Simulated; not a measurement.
# Bilayer T-TaSe2: surface electronic structure, part 3 of 4

How far below the vacuum do the levels of bilayer T-TaSe2 lie, and where along the normal do they sit? The plain 1×1 cell leaves out the charge-density wave that the real sheet forms. Spin–orbit coupling is left out of the bands unless a step names it.

DFT, LDA, plane-wave PAW, default files, scalar-relativistic.

So far, work function, upper face (eV): step 3 (relaxation) 5.00.

### Step 4. Layer-resolved bands, DOS and potential (continued)

Maxima picked by a test of local sharpness, so broad peaks and shoulders can be missing; peaks within 0.45 eV of a curve's cut are left out. Valence peaks, by row:

```
photon energy (eV)  binding energy (eV)  height (% of the maximum within 13 eV)  main shell  its share (%)
              21.2                  3.5                                     100       Ta 5d          53.83
              21.2                 2.25                                   57.94       Se 4p          62.22
              21.2                  0.2                                   43.83       Ta 5d          80.74
              40.8                13.25                                   16.82       Ta 5d          63.29
              40.8                  3.5                                     100       Ta 5d          81.28
              40.8                 2.25                                   47.62       Ta 5d          69.08
              40.8                  0.2                                    56.9       Ta 5d          93.89
               150                13.25                                   94.19       Se 4s          95.56
               150                 3.55                                     100       Se 4p          76.57
               150                  2.2                                   70.92       Se 4p          84.79
               150                 0.25                                   27.01       Se 4p          53.04
              1487                13.25                                   55.51       Se 4s          86.71
              1487                 3.55                                     100       Se 4p          51.16
              1487                 2.25                                   60.51       Se 4p          65.84
              1487                  0.2                                   40.07       Ta 5d          74.16
              5415                13.25                                   98.77       Se 4s          91.35
              5415                 3.55                                     100       Ta 5d          47.96
              5415                 2.25                                   58.81       Se 4p          58.94
              5415                  0.2                                    41.9       Ta 5d          75.58
```

From the Fermi level. Planar mean, electrostatic potential against z:

```
z (Å)  planar mean, electrostatic potential (eV)
    0                                       5.00
    1                                       5.00
    2                                       5.00
    3                                       5.00
    4                                       5.00
    5                                       4.99
    6                                       4.88
    7                                       2.37
    8                                      -4.11
    9                                      -8.48
   10                                      -10.8
   11                                      -4.59
   12                                      0.423
   13                                      -1.19
   14                                      -5.01
   15                                      -12.9
   16                                      -7.11
   17                                      -3.80
   18                                       3.36
   19                                       4.92
   20                                       5.00
   21                                       5.00
   22                                       5.00
   23                                       5.00
   24                                       5.00
```

Shapes are the site's partial DOS without matrix elements, which overweights lines from ligand s bands. The intensity by emission energy less the core level's binding energy, zero at the Fermi level; read off at these points; values in % of the unpolarised maximum:

```
emission energy less the core level's binding energy (eV)  Se K-beta valence  Se K-beta valence, E along x  Se K-beta valence, E along y  Se K-beta valence, E along z  Se L3-N1  Ta L-beta5
                                                    -16.0               2.39                          2.31                          2.31                          2.54      17.4        10.9
                                                    -15.0               3.09                          2.96                          2.96                          3.33      37.7        13.9
                                                    -14.0               3.94                          3.75                          3.75                          4.31      78.5        17.0
                                                    -13.0               4.58                          4.36                          4.36                          5.03      94.7        19.0
                                                    -12.0               5.11                          4.94                          4.94                          5.43      44.3        19.6
                                                    -11.0               6.16                          6.06                          6.06                          6.35      19.2        20.5
                                                    -10.0               8.15                          8.10                          8.10                          8.26      10.3        22.9
                                                     -9.0               11.8                          11.7                          11.7                          11.8      6.50        28.0
                                                     -8.0               18.8                          18.8                          18.8                          18.7      4.78        36.6
                                                     -7.0               33.1                          33.2                          33.2                          32.8      4.53        49.7
                                                     -6.0               56.1                          56.4                          56.4                          55.4      6.16        66.6
                                                     -5.0               78.5                          79.1                          79.1                          77.4      7.70        84.3
                                                     -4.0               95.6                          95.0                          95.0                          96.8      7.92        97.3
                                                     -3.5               99.8                          98.7                          98.7                           102      8.33        99.8
                                                     -3.4              100.0                          98.7                          98.7                           102      8.27       100.0
                                                     -3.3               99.9                          98.5                          98.5                           102      8.15       100.0
                                                     -3.0               98.2                          96.5                          96.5                           101      7.56        99.2
                                                     -2.0               81.3                          78.7                          78.7                          86.4      4.99        91.0
                                                     -1.0               53.8                          51.5                          51.5                          58.1      2.98        78.7
                                                      0.0               31.4                          29.8                          29.8                          33.9      2.08        63.7
                                                      1.0               17.6                          16.7                          16.7                          18.8      1.09        46.9
```

Sums over each group's atoms; left-over states aren't shared out by site. Site centres, by row:

```
       group  element  shell  occupied states  centre of occupied part (eV)  centre up to the window's top (eV)
     layer 1       Se     4s             1.81                        -12.48                              -12.27
     layer 1       Se     4p            4.294                        -3.504                              -2.802
     layer 2       Ta     6s           0.6226                        -8.816                              -6.932
     layer 2       Ta     5d            3.931                        -3.953                              -1.158
     layer 3       Se     4s            1.805                        -12.61                              -12.34
     layer 3       Se     4p            4.289                        -3.815                              -3.141
other layers       Se     4s            3.615                        -12.55                              -12.31
other layers       Se     4p            8.583                         -3.66                               -2.97
other layers       Ta     6s           0.6226                        -8.816                              -6.932
other layers       Ta     5d            3.931                        -3.953                              -1.158
```

Window up to 3.2 eV. Shell moments, by row:

```
element  shell  occupied states an atom  centre of occupied part (eV)  rms width of occupied part (eV)  centre up to the window's top (eV)  rms width up to the window's top (eV)
     Se     4s                    1.808                        -12.55                            2.816                              -12.31                                  3.362
     Se     4p                    4.292                         -3.66                            1.799                               -2.97                                  2.455
     Ta     6s                   0.6226                        -8.816                            4.622                              -6.932                                  5.873
     Ta    6p*                    0.251                        -4.208                            3.379                              -1.756                                  4.086
     Ta     5d                    3.931                        -3.953                            3.271                              -1.158                                  3.662
```

The spectra weight each projected shell by its atomic cross section (Dirac–Hartree–Slater) and angular factor, for unpolarised light with the analyser at 60° from the beam. Broadening, on top of any smearing of the DOS itself: a Gaussian of 0.2 eV and a Lorentzian of 0.2 eV plus 0.08 times the binding energy (full widths), Fermi edge at 300 K. Each atom is damped by exp[−depth/(λ cos θ)], θ = 0° from the normal, λ from the universal curve. The files freeze Ta 4f, so the spectra stop above those lines. Curves are cut 10 eV under the photon energy, above any shell that the free atom's threshold puts out of reach, or at the lower edge of the window: 11.2 eV at 21.2 eV, 16.9 eV at 40.8 eV, 16.9 eV at 150 eV, 16.9 eV at 1486.7 eV and 16.9 eV at 5414.7 eV. A star in tables and legends marks shells that hold the states left over by the projection (1.0 % of the filled ones), a stand-in for orbitals that the files don't project on. Dipole terms alone, which is rough above 3 keV; no background, satellites or final-state effects.

Share of each shell in the spectrum's area (%), by photon energy:

```
shell  21.2 eV  40.8 eV  150 eV  1486.7 eV  5414.7 eV
Se 4s      0.0      4.2    40.5       26.7       41.0
Se 4p     50.4     19.0    48.9       40.1       28.6
Ta 6s      0.0      0.1     0.9        1.0        2.1
Ta 5d     49.4     76.6     9.7       32.1       28.0
```

Regions along c: top from 14.9 to 21.4 Å, middle from 11.2 to 13.6 Å. The middle region lies between layers and holds no atom.

States with weight above 0.08 nearest the zero at K of the zone, within the window kept, -6.6 to 3.4 eV (levels that the program groups as degenerate share a row):

```
E (eV)  weight, total  weight, top  weight, middle
 -5.12           1.00         0.30            0.11
 -4.89           2.00         0.93            0.01
 -3.64           1.00         0.33            0.20
 -3.42           2.00         0.63            0.38
 -3.15           2.00         0.57            0.39
 -2.96           1.00         0.22            0.21
  1.06           1.00         0.35            0.02
  1.10           1.00         0.36            0.01
  1.26           2.00         0.70            0.21
  1.79           2.00         0.69            0.16
```

States with weight above 0.08 nearest the zero at Γ of the zone, within the window kept, -6.6 to 3.4 eV (levels that the program groups as degenerate share a row):

```
E (eV)  weight, total  weight, top  weight, middle
 -3.47           2.00         0.59            0.18
 -3.40           2.00         0.63            0.14
 -2.96           1.00         0.31            0.19
 -1.33           1.00         0.30            0.19
 -0.42           2.00         0.51            0.47
 -0.18           2.00         0.50            0.40
  0.03           2.00         0.67            0.03
  0.06           2.00         0.65            0.04
  0.20           1.00         0.33            0.08
  0.84           1.00         0.23            0.26
```

States with weight above 0.08 nearest the zero at M of the zone, within the window kept, -6.6 to 3.4 eV (levels that the program groups as degenerate share a row):

```
E (eV)  weight, total  weight, top  weight, middle
 -3.09           1.00         0.36            0.16
 -2.08           1.00         0.31            0.20
 -1.89           1.00         0.31            0.18
 -1.47           1.00         0.26            0.17
 -1.09           1.00         0.34            0.06
 -0.85           1.00         0.23            0.22
  1.97           1.00         0.41            0.00
  1.97           1.00         0.41            0.00
  2.44           1.00         0.38            0.01
  2.45           1.00         0.37            0.01
```

The largest force component on a free atom is 0.128 eV/Å. The relaxation held a dispersion term that this run leaves out, so the two needn't agree; the term doesn't enter the levels. At the Fermi level the DOS is 3.69 states/eV a cell, and on the broadened curves Ta 5d holds 73 % of the total there.

### Step 5. A slab without images along the normal

Cutting the Coulomb interaction along the normal removes the images by another route.

Contents of input.yaml:

```yaml
crystal:
  lattice:
    - [3.5098476788, -3.0e-10, 0.0]
    - [-1.7549238391, 3.0396172534, 0.0]
    - [0.0, 0.0, 24.854616961]
  atoms:
    - { symbol: Se, position: [0.3333333333, 0.6666666667, 0.6787794625] }
    - { symbol: Ta, position: [0.0, 0.0, 0.6145729851] }
    - { symbol: Se, position: [0.6666666667, 0.3333333333, 0.550688804] }
    - { symbol: Se, position: [0.3333333333, 0.6666666667, 0.449311196] }
    - { symbol: Ta, position: [0.0, 0.0, 0.3854270149] }
    - { symbol: Se, position: [0.6666666667, 0.3333333333, 0.3212205375] }
  periodic: [true, true, false]
kpoints:
  mp_grid: { grid: [12, 12, 1] }
scf:
  occupations: { method: fermi_dirac, width: 0.05 }
  n_extra_bands: 8
hamiltonian:
  xc: lda
  pseudopotentials: { kind: paw }
output:
  forces: true
  write_potential: true
  volumetric_format: []
  dos:
    projected: true
    de: 0.05
    e_range: [-30, 12]
    method: { smearing: { sigma: 0.15, scheme: gaussian } }
```

Run with:

```console
$ dft run input.yaml --threads 4 --pin off --max-ram 8192MiB --backend cpu --events-out ev --progress --plain --runs-dir out
```

Numbers of over 12 decimals in the logs are rounded to 6 here.

Output:

```text
Warning: crystal.periodic: the lattice vector that does not repeat stood 0.000° off the slab's normal, 24.855 Å along it as the deck builds it. The run solves the slab on a vector along the normal, 41.574 Å long, with every atom where it was (on the deck's vector they left 15.97 Å outside them, and the widest stretch free of ions among them is 2.52 Å). A fractional position that the run reports is one of the run's ce [...]
crystal.periodic: the lattice vector that does not repeat stood 0.000° off the slab's normal, 24.855 Å along it as the deck builds it. The run solves the slab on a vector along the normal, 41.574 Å long, with every atom where it was (on the deck's vector they left 15.97 Å outside them, and the widest stretch free of ions among them is 2.52 Å). A fractional position that the run reports is one of the run's cell, which [...]
[...]
Crystal: 6 atoms, lattice volume = 443.536 Å³
Basis set: ecut = 420 eV, 8605 PW (Γ)
Bands: 53, of which v1, the nominal top of the filled ones, is band 45 counted from 1 (44 counted from 0)
Symmetry: 12 space group operations
[...]
k-points: 19 of 144
[...]
SCF iter   1: F=—  HF=-40902.871512 eV  |F-HF|=—  |Δ(HF+E_count)|=         —  Δρ=2.67e-3  dr2=5.53e-2  ethr=1.77e-3  ⟨swp⟩=12.1  Hψ=5109  notcnv=0  defer=5
[...]
SCF iter   7: F=-40902.863036 eV  HF=-40902.863036 eV  |F-HF|=3.49e-8  |Δ(HF+E_count)|=   4.99e-8  Δρ=2.13e-6  dr2=4.97e-8  ethr=1.11e-10  ⟨swp⟩=23.9  Hψ=11163  notcnv=0
SCF 1 converged in 7 iterations: F = -40902.863036 eV  dr2 = 4.97e-8
[...]
SCF converged after 7 iterations
Free energy (F): -40902.863036 eV
[...]
Internal energy: -40902.833135 eV  (E = F + TS)
E sigma→0 (E₀):  -40902.848085 eV
Entropy (-TS):   -0.029900 eV (-4.983 meV/atom)
Fermi energy:    -5.000209 eV
[...]
--- Forces (eV/Å), atoms counted from 1 ---
  atom   1  Se     0.00000000     0.00000000     0.12720017
  atom   2  Ta     0.00000000    -0.00000000     0.08092549
  atom   3  Se     0.00000000    -0.00000000     0.05803818
  atom   4  Se    -0.00000000     0.00000000    -0.05803818
  atom   5  Ta    -0.00000000     0.00000000    -0.08092549
  atom   6  Se    -0.00000000    -0.00000000    -0.12720017
  max |Σ_I F_I| component: 5.55e-17 eV/Å
--- Band table (eV; the first three rows and the last of 19) ---
  k-point 0: bands = [... 41 lower, -5.4235, -5.1781, -5.1781, -4.9662, -4.9662, -4.9390, -4.9390, -4.7978, ... 4 higher]
  k-point 1: bands = [... 41 lower, -6.1388, -5.9457, -5.7282, -4.9343, -4.8450, -4.4478, -4.3739, -4.3573, ... 4 higher]
  k-point 2: bands = [... 41 lower, -6.5065, -6.2681, -6.2056, -5.1805, -5.0464, -3.9879, -3.9103, -3.8009, ... 4 higher]
  k-point 18: bands = [... 41 lower, -8.1540, -8.1540, -7.9633, -3.9412, -3.8951, -3.7371, -3.7371, -3.2071, ... 4 higher]
  the weakly bound empty levels are not read free of the cell's end (no_gap_told)
```

Wall time 8.6 s (4 threads of Arm Neoverse V2, shared host); peak memory 1 GiB; 33 s of CPU time.

This step gave:

* Fermi energy: -5.000 eV
* work function, upper face: 5.000 eV
* work function, lower face: 5.000 eV

From the Fermi level. The planar mean, electrostatic potential by z:

```
z (Å)  planar mean, electrostatic potential (eV)
    0                                       5.00
    1                                       5.00
    2                                       5.00
    3                                       5.00
    4                                       5.00
    5                                       4.99
    6                                       4.88
    7                                       2.35
    8                                      -4.11
    9                                      -8.52
   10                                      -10.8
   11                                      -4.59
   12                                      0.401
   13                                      -1.21
   14                                      -5.00
   15                                      -12.9
   16                                      -7.12
   17                                      -3.80
   18                                       3.35
   19                                       4.92
   20                                       5.00
   21                                       5.00
   22                                       5.00
   23                                       5.00
   24                                       5.00
   25                                       5.00
   26                                       5.00
   27                                       5.00
   28                                       5.00
   29                                       5.00
   30                                       5.00
   31                                       5.00
   32                                       5.00
   33                                       5.00
   34                                       5.00
   35                                       5.00
   36                                       5.00
   37                                       5.00
   38                                       5.00
   39                                       5.00
   40                                       5.00
   41                                       5.00
```

Side by side:

```
                               quantity  this run  base run  difference
         work function, upper face (eV)    5.0002         5      2.0e-4
         work function, lower face (eV)    5.0002         5      2.0e-4
DOS at the Fermi level (states/eV/cell)     3.693    3.6929      1.0e-4
```

The work function move by 0.00 eV at most against the base run, and the converged energy is the same to the last digits.

(Continued in part 4 of 4.)

[Logs are printed without paths, hosts, clocks, repeated set-up lines and the standing remarks that a program may print on its own settings, such as how far it seeks lower states.]

[Hosts, paths, dates, database ids (printed as entryN), source tags and the programs' standing remarks are cut or masked in the printed files.]

[Maps of the electrostatic potential energy from the program leave out the sawtooth potential of an applied field or a dipole correction, so their vacuum need not be flat; work functions include it.]
